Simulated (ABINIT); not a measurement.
# A GW chain in ABINIT: Rb2Te (Fm-3m), part 3 of 3

How does a plane-wave GW calculation on Rb2Te (Fm-3m) run from the first input to the gap?

ABINIT 10.8.3; LDA and many-body steps on it, plane waves. Known limits of the many-body steps: not at the basis limit; no spin-orbit coupling; coarse k mesh.

So far. Step 4 (Empty states on the mesh, 2×2×2 mesh, 182 bands): On this mesh the gap is 1.648 eV. Step 5 (Screening, 2×2×2 mesh, 166 bands, screening to 106.1 eV): Local fields lower ε∞ by 20 %. On a Γ-centred mesh this coarse the value itself is usually too large, while a short band sum pulls it down.

## Step 6: Self-energy, 2×2×2 mesh, 166 bands, screening to 106.1 eV

The self-energy is evaluated for the states that the input lists, and the levels follow from it, in one-shot runs by the linearised quasiparticle equation.

This step: G0W0 on LDA, plane waves, norm-conserving pseudopotentials.

The input, run.abi:

```
acell 3*1.0 Angstrom
rprim 
  0.000000000000 4.281104429000 4.281104429000
  4.281104429000 0.000000000000 4.281104429000
  4.281104429000 4.281104429000 -0.000000000000
ntypat 2
znucl 37 52
natom 3
typat 1 1 2
xred 
  0.250000000000 0.250000000000 0.250000000000
  0.750000000000 0.750000000000 0.750000000000
  0.000000000000 0.000000000000 0.000000000000
pp_dirpath "pseudos"
pseudos "Rb.upf, Te.upf"
ecut 39
ngkpt 2 2 2
nshiftk 1
shiftk 0 0 0
kptopt 1
chksymbreak 0
istwfk *1
occopt 1
irdwfk 1
optdriver 4
nband 166
gwcalctyp 0
ecutsigx 39
symsigma 1
nkptgw 2
kptgw 
  0.5000000000 0.5000000000 0.0000000000
  0.0000000000 0.0000000000 0.0000000000
bdgw 
  20 23
  19 24
ecuteps 3.9
irdscr 1
ppmodel 1
indata_prefix "in"
outdata_prefix "out"
tmpdata_prefix "tmp"
```

Launch:

```
$ OMP_NUM_THREADS=1 mpirun -n 8 abinit run.abi > log
```

Numbers of over 12 decimals in the logs are rounded to 6 here.

The program printed:

```text
.Version 10.8.3 of ABINIT. v10.8.2 released Aug 2026.

 Symmetries : space group Fm -3 m (#225); Bravais cF (face-center cubic)
[... echo of the input left out ...]
== DATASET  1 ==================================================================
-   mpi_nproc: 8, omp_nthreads: 1 (-1 if OMP is not activated)

--- !DatasetInfo
iteration_state: {dtset: 1, }
dimensions: {natom: 3, nkpt: 3, mband: 166, nsppol: 1, nspinor: 1, nspden: 1, mpw: 12339, }
cutoff_energies: {ecut:  39.0, pawecutdg:  -1.0, }
electrons: {nelect:   4.20000000E+01, charge:   0.00000000E+00, occopt:   1.00000000E+00, tsmear:   1.00000000E-02, }

 SIGMA: Calculation of the GW corrections

 Based on a program developped by R.W. Godby, V. Olevano, G. Onida, and L. Reining.
 Incorporated in ABINIT by V. Olevano, G.-M. Rignanese, and M. Torrent.
.Using double precision arithmetic ; gwpc =  8

[... cell and pseudopotentials left out ...]
--------------------------------------------------------------------------------

 ==== K-mesh for the wavefunctions ====
 Number of points in the irreducible wedge :     3
[... list of points left out ...]
 Together with 48 symmetry operations and time-reversal symmetry
 yields     8 points in the full Brillouin Zone.

 ==== Q-mesh for screening function ====
 Number of points in the irreducible wedge :     3
[... list of points left out ...]
 Together with 48 symmetry operations and time-reversal symmetry
 yields     8 points in the full Brillouin Zone.

 vcoul_init : cutoff-mode = AUXILIARY_FUNCTION
 q-points for optical limit:   1
     1)      0.000010    0.000020    0.000030
 setmesh: FFT mesh size selected  =    72x   72x   72
          total number of points  =       373248

 Number of electrons calculated from density =   42.0000; Expected =   42.0000
 average of density, n =  0.039660
 r_s =    1.8191
 omega_plasma =   19.2103 [eV]

 === KS Band Gaps ===
  >>>> For spin  1
   Minimum direct gap =   1.8515 [eV], located at k-point      :   0.0000  0.0000  0.0000
   Fundamental gap    =   1.6480 [eV], Top of valence bands at :   0.5000  0.5000  0.0000
                                       Bottom of conduction at :   0.0000  0.0000  0.0000
 SIGMA fundamental parameters:
 PLASMON POLE MODEL  1
 number of plane-waves for SigmaX                12339
 number of plane-waves for SigmaC and W            387
 number of plane-waves for wavefunctions         12339
 number of bands                                   166
 number of independent spin polarizations            1
 number of spinorial components                      1
 number of k-points in IBZ                           3
 number of q-points in IBZ                           3
 number of symmetry operations                      48
 number of k-points in BZ                            8
 number of q-points in BZ                            8
 number of frequencies for dSigma/dE                 9
 frequency step for dSigma/dE [eV]                0.25
 number of omega for Sigma on real axis              0
 max omega for Sigma on real axis  [eV]           0.00
 zcut for avoiding poles [eV]                     0.10

 EPSILON^-1 parameters (SCR file):
 dimension of the eps^-1 matrix on file            387
 dimension of the eps^-1 matrix used               387
 number of plane-waves for wavefunctions         12339
 number of bands                                   166
 number of q-points in IBZ                           3
 number of frequencies                               2
 number of real frequencies                          1
 number of imag frequencies                          1

 matrix elements of self-energy operator (all in [eV])

 Perturbative Calculation

--- !SelfEnergy_ee
iteration_state: {dtset: 1, }
kpoint     : [   0.500,    0.500,    0.000, ]
spin       : 1
KS_gap     :    2.845
QP_gap     :    3.921
Delta_QP_KS:    1.076
data: !SigmaeeData |
     Band     E0 <VxcDFT>   SigX SigC(E0)      Z dSigC/dE  Sig(E)    E-E0       E
       20   0.338 -11.563 -13.529   1.310   0.790  -0.265 -12.081  -0.519  -0.180
       21   0.338 -11.563 -13.529   1.310   0.790  -0.265 -12.081  -0.519  -0.180
       22   3.183  -5.514  -2.124  -2.722   0.834  -0.199  -4.957   0.558   3.741
       23   4.109  -7.358  -3.084  -3.029   0.825  -0.213  -6.332   1.026   5.135

--- !SelfEnergy_ee
iteration_state: {dtset: 1, }
kpoint     : [   0.000,    0.000,    0.000, ]
spin       : 1
KS_gap     :    1.852
QP_gap     :    3.117
Delta_QP_KS:    1.265
data: !SigmaeeData |
     Band     E0 <VxcDFT>   SigX SigC(E0)      Z dSigC/dE  Sig(E)    E-E0       E
       19   0.135 -11.127 -13.066   1.284   0.790  -0.266 -11.644  -0.518  -0.383
       20   0.135 -11.127 -13.066   1.284   0.790  -0.266 -11.644  -0.518  -0.383
       21   0.135 -11.127 -13.066   1.284   0.790  -0.266 -11.644  -0.518  -0.383
       22   1.987  -6.487  -2.827  -2.762   0.832  -0.202  -5.740   0.748   2.734
       23   4.592  -7.471  -3.104  -3.023   0.824  -0.214  -6.364   1.108   5.699
       24   4.592  -7.471  -3.104  -3.023   0.824  -0.214  -6.364   1.108   5.699

== END DATASET(S) ==============================================================
================================================================================

 -outvars: echo values of variables after computation  --------
           etotal      0.0000000000E+00
            nband         166
             nkpt           3
          spgroup         225
 [... the other variables as echoed above ...]

 Calculation completed.
```

It took 21 s on 8 MPI ranks of Arm Neoverse N1, shared host; peak memory 2.5 GiB.

This step gave:

* G0W0 gap on the points computed: 2.914 eV
* starting gap on the mesh: 1.648 eV
* k of the valence top: 0.5, 0.5, 0
* k of the conduction bottom: 0, 0, 0
* Z at the valence top: 0.79
* Z at the conduction bottom: 0.832
* least direct G0W0 gap on the computed points: 3.117 eV

The gap on the mesh goes from 1.65 eV to 2.91 eV, a correction of +1.27 eV.

Limits: finite bands, cutoff and mesh; no spin-orbit coupling; coarse k mesh. v1 is the top filled band, c1 the lowest empty one. Levels before and after the correction, in eV, zero at the valence-band top of each column:

|  | conduction bottom | valence top |
| --- | --- | --- |
| Kohn-Sham | 1.65 | 0.00 |
| G0W0 | 2.91 | 0.00 |

|  | level | energy (eV) |
| --- | --- | --- |
| Kohn-Sham | (0.5 0.5 0) v2-v1 | 0.000 |
| Kohn-Sham | (0.5 0.5 0) c1 | 2.845 |
| Kohn-Sham | (0.5 0.5 0) c2 | 3.770 |
| Kohn-Sham | Γ v3-v1 | -0.204 |
| Kohn-Sham | Γ c1 | 1.648 |
| Kohn-Sham | Γ c2-c3 | 4.253 |
| G0W0 | (0.5 0.5 0) v2-v1 | 0.000 |
| G0W0 | (0.5 0.5 0) c1 | 3.921 |
| G0W0 | (0.5 0.5 0) c2 | 5.315 |
| G0W0 | Γ v3-v1 | -0.203 |
| G0W0 | Γ c1 | 2.914 |
| G0W0 | Γ c2-c3 | 5.879 |

## Step 7: Where the time went

Times are wall times on 8 MPI ranks of Arm Neoverse N1, shared host. The host was busy with other work, so they are no guide to cost.

| step | time | share | memory (GiB) |
| --- | --- | --- | --- |
| ground state | 40 s | 10 % | 1.2 |
| bands along the symmetry lines | 2 min | 30 % | 1.0 |
| empty states on the mesh | 3 min | 45 % | 0.84 |
| screening | 38 s | 10 % | 2.8 |
| self-energy | 21 s | 5 % | 2.5 |

## Step 8: What came out

```yaml
lda_gap: 1.65 eV, indirect
g0w0_gap_on_the_mesh: 2.91 eV
gw_settings: 2×2×2 mesh, 166 bands, screening to 106.1 eV, Godby-Needs plasmon pole
known_limits: not at the basis limit; no spin-orbit coupling; coarse k mesh
```

What this shows: G0W0 moves the gap on the mesh from 1.65 eV to 2.91 eV (+1.27 eV), with Z of 0.79 and 0.83 at the edges. Local fields lower the RPA ε∞ on this mesh from 5.72 to 4.57; a Γ-centred mesh this coarse tends to raise both, most where the direct gap is narrow, while a short band sum lowers them. Only 2 of the mesh's irreducible points were corrected, so a valley elsewhere could overtake. Bands and cutoff are finite, so the gap is not at the basis limit. The miss can reach some tenths of an eV and take either sign; the mesh is an error of its own. In the G0W0 run levels were corrected at 2 k points alone, so a gap called «on the mesh» is the least over those, and an edge elsewhere would be missed. The 2×2×2 mesh is coarse for this cell, which bears on the long-range parts of exchange and screening. The many-body steps are scalar-relativistic: spin-orbit coupling is not in them.

[Paths, hosts, dates, memory and timing lines, banners, echoed tables and standing remarks are left out of the program output.]

[Logs are printed without paths, hosts, clocks, repeated set-up lines and the standing remarks that a program may print on its own settings, such as how far it seeks lower states.]

[Runs of the session that timed out or met a known fault of the program may be left out.]

[Hosts, paths, dates, database ids (printed as entryN), source tags and the programs' standing remarks are cut or masked in the printed files.]

[G0W0 gaps are taken among the corrected bands and points alone; a level outside them can change the order at an edge.]

[Where the unnamed code stands beside ABINIT at settings called matched, ABINIT's density can come from a denser mesh and the files from another edition; pairs whose starting gaps differed by over 0.03 eV were left out, so agreement reads better than it is.]
